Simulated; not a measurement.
# Photoelastic constants of zinc-blende GaN and the birefringence of a stressed (001) film

## What is wanted

A zinc-blende GaN crystal is optically isotropic at rest, but a film held under stress by its substrate is not. In a waveguide, light polarised along the film normal then travels at a different speed from light polarised in the plane. This memo gives the three photoelastic constants for long waves, the change of permittivity they predict under hydrostatic strain, and the birefringence of a (001) film under a chosen compressive stress.

| quantity | symbol | value | unit | origin |
| --- | --- | --- | --- | --- |
| optical permittivity at rest | ε_∞ | 5.7577 | – | computed [1] |
| in-plane stress of a (001) film, tension positive | σ_c | −0.3 | GPa | chosen condition |

[1] Computed: unnamed code, plane waves and PAW, LDA, linear response at the zone centre, on cells relaxed at the same level.

The permittivities are computed in the local density approximation (LDA), by linear response with plane waves and PAW. The starting structure came from the Materials Project and was relaxed at the same level. Here ε∞ is the electronic permittivity in the limit of zero frequency, while ε⊥ and ε∥ are strains along the film normal and in the plane.

## The model

Let B = 1/ε∞ be the inverse dielectric tensor. To first order in strain,

ΔB_i = p_ij ε_j

and cubic symmetry leaves three constants, p₁₁, p₁₂ and p₄₄. For a (001) film,

ΔB⊥ = p₁₁ ε⊥ + 2p₁₂ ε∥

ΔB∥ = p₁₂ ε⊥ + (p₁₁ + p₁₂) ε∥

Subtracting the second from the first gives

ΔB⊥ − ΔB∥ = (p₁₁ − p₁₂)(ε⊥ − ε∥)

For a (111) film the shear constant takes over:

ΔB⊥ − ΔB∥ = 2p₄₄(ε⊥ − ε∥)

The constants are taken from differences between cells of opposite strain, so that terms of even order cancel.

## Constants from the (001) cells

Rows under biaxial strain in the (001) plane: ε∞ along and across [001], and their inverses (computed: unnamed code, plane waves and PAW, LDA, linear response at the zone centre, on cells relaxed at the same level):

| ε∥ (%) | ε⊥ (%) | σ (GPa, tension +) | ε∞ along | ε∞ across | 1/ε∞ along | 1/ε∞ across |
| --- | --- | --- | --- | --- | --- | --- |
| −1.000 | 1.084 | −2.835 | 5.7422 | 5.6996 | 0.174149 | 0.175451 |
| 1.000 | −1.111 | 2.646 | 5.7852 | 5.8223 | 0.172855 | 0.171753 |

All differences are the stretched row minus the compressed row, with strains converted from per cent:

Δε⊥ = (−1.111 − 1.084)/100 = −0.02195

Δε∥ = (1.000 + 1.000)/100 = 0.02000

ΔB⊥ = 0.172855 − 0.174149 = −0.00129

ΔB∥ = 0.171753 − 0.175451 = −0.00370

The difference of the two film equations gives

p₁₁ − p₁₂ = (−0.00129 + 0.00370)/(−0.02195 − 0.02000) = −0.0574

Putting this into the equation for the normal gives

p₁₂ = [−0.00129 − (−0.0574) × (−0.02195)]/(−0.02195 + 2 × 0.02000) = −0.00255/0.01805 = −0.141

p₁₁ = −0.0574 − 0.141 = −0.198

## The shear constant from the (111) cells

Rows under biaxial strain in the (111) plane: ε∞ along and across [111], and their inverses (computed: unnamed code, plane waves and PAW, LDA, linear response at the zone centre, on cells relaxed at the same level):

| ε∥ (%) | ε⊥ (%) | σ (GPa, tension +) | ε∞ along | ε∞ across | 1/ε∞ along | 1/ε∞ across |
| --- | --- | --- | --- | --- | --- | --- |
| −1.000 | 0.462 | −4.856 | 5.7518 | 5.6492 | 0.173859 | 0.177016 |
| 1.000 | −0.446 | 4.521 | 5.7703 | 5.8864 | 0.173301 | 0.169883 |

With strains in per cent, hence the factor 100,

p₄₄ = 100 × [(0.173301 − 0.173859) − (0.169883 − 0.177016)] / {2 × [(−0.446 − 0.462) − (1.000 + 1.000)]} = −0.113

For the same ε⊥ − ε∥, a (111) film therefore has about four times the splitting of B found in a (001) film. This p₄₄ holds at zero macroscopic field. Zinc-blende is piezoelectric under (111) strain, so a film that sustains a field along its normal has an electro-optic contribution as well. Biaxial (001) strain produces no such polarisation, by symmetry.

## Hydrostatic strain

With equal strains on all axes, each is Tr ε/3, and Tr ε is the change of ln V to first order. Hence

dB/d ln V = (p₁₁ + 2p₁₂)/3 = (−0.198 − 2 × 0.141)/3 = −0.160

The negative sign means that expansion raises the permittivity.

## Birefringence of the film

The strain difference is scaled linearly from the (001) rows to the film stress σ_c = −0.3 GPa:

δ = ε⊥ − ε∥ = (−0.02195 − 0.02000)/(2.646 + 2.835) × (−0.3) = 0.00230

where the stresses are in GPa. Since B = 1/n², a small change obeys ΔB = −2Δn/n³. With n³ = ε∞^(3/2),

Δn = n⊥ − n∥ = −½ n³ (p₁₁ − p₁₂) δ

Δn = −½ × 5.7577^(3/2) × (−0.0574) × 0.00230 = 9.12×10⁻⁴

Compression in the plane stretches the film along its normal. Both indices fall, as the compressed (001) row shows, but the in-plane one falls further, so light polarised along the normal sees the higher index. Tension reverses the sign. Light travelling along the normal sees no birefringence, because the two in-plane directions remain equivalent.

## Test on hydrostatic strain

Two cells with volumes either side of rest, not used for the constants, give the same derivative directly.

Volume series either side of rest (computed: unnamed code, plane waves and PAW, LDA, linear response at the zone centre, on cells relaxed at the same level):

| V/V₀ | ε∞ |
| --- | --- |
| 0.98 | 5.6550 |
| 1.02 | 5.8681 |

The reference value is the difference of 1/ε∞ divided by the difference of ln V:

dB/d ln V = (1/5.8681 − 1/5.6550)/ln(1.02/0.98)

| quantity | model | reference value | unit | model less reference |
| --- | --- | --- | --- | --- |
| d(1/ε∞)/d ln V, against the difference of the two volumes | −0.160 | −0.161 (a) | – | +0.0010 |

(a) Full calculation of the withheld runs, as in [1].

The two agree within rounding. This supports the linear tensor form and the numerical precision of the small differences, but only for the sum p₁₁ + 2p₁₂. It does not test p₁₁ − p₁₂, on which the film's birefringence depends, and it cannot reveal an error of LDA, which both sides share.

The (001) rows themselves show how linear the splitting is. B⊥ − B∥ is about −0.0013 in the compressed cell and 0.0011 in the stretched one, so each differs from the mean size by roughly 8 %. The film has about a tenth of the strain in those cells, where this non-linearity should fall to about one per cent.

## Answer, doubt and limiting input

The computed long-wave constants are p₁₁ = −0.198, p₁₂ = −0.141 and p₄₄ = −0.113, and the first two predict dB/d ln V = −0.160 under hydrostatic strain. For 0.3 GPa of in-plane compression, the computed birefringence is about 9×10⁻⁴, or 3×10⁻³ per GPa. It applies to light well below the band gap. Near the gap the photoelastic constants disperse strongly and can change sign, so the value should not be carried over to blue or ultraviolet light.

The limiting material input is p₁₁ − p₁₂, and Δn is proportional to it. Because it is a small difference of two larger constants, modest LDA errors in p₁₁ and p₁₂ that do not cancel could shift it by a few tens of per cent; this is a rough judgement. The small LDA gap also enlarges ε∞. At fixed photoelastic constants Δn goes as ε∞^(3/2), so an excess of 10 % in ε∞ would raise Δn by about 15 %. A better functional would change the constants too, so correcting ε∞ alone is not a reliable repair. The film stress also enters linearly, and an error of 10 % in it gives 10 % in Δn.

The most useful further calculation would repeat the two (001) cells with a method that gives a realistic gap, at the working wavelength. A measurement should use a film of known stress and low wurtzite content, since wurtzite inclusions are birefringent even without stress.

Wall times in the study that this comes from, which may hold more runs than are used here (LDA, GaN, 2 atoms, cutoff 420 eV), on shared hosts:

| run | k-mesh | hardware | runs | wall time |
| --- | --- | --- | --- | --- |
| cell relaxation | 10×10×10 | 4 threads of Intel Xeon at 2.70GHz | 1 | 7.2 s |
| cell relaxation | 12×12×12 | 4 threads of Intel Xeon at 2.70GHz | 17 | 2.4 to 18 s each |
| DFPT phonons | 12×12×12 | 4 threads of Intel Xeon at 2.70GHz | 17 | 28 to 87 s each |
| cell relaxation | 10×10×10 | 4 threads of Intel Xeon Platinum 8581C at 2.30GHz (Emerald Rapids) | 1 | 3.4 s |
| cell relaxation | 12×12×12 | 4 threads of Intel Xeon Platinum 8581C at 2.30GHz (Emerald Rapids) | 1 | 0.87 s |
| DFPT phonons and Raman tensors | 12×12×12 | 4 threads of Intel Xeon Platinum 8581C at 2.30GHz (Emerald Rapids) | 1 | 39 s |
| SCF | 12×12×12 | 4 threads of Intel Xeon Platinum 8581C at 2.30GHz (Emerald Rapids) | 9 | 0.44 to 0.48 s each |
| DFPT phonons | 12×12×12 | 4 threads of Intel Xeon Platinum 8581C at 2.30GHz (Emerald Rapids) | 9 | 11 to 12 s each |
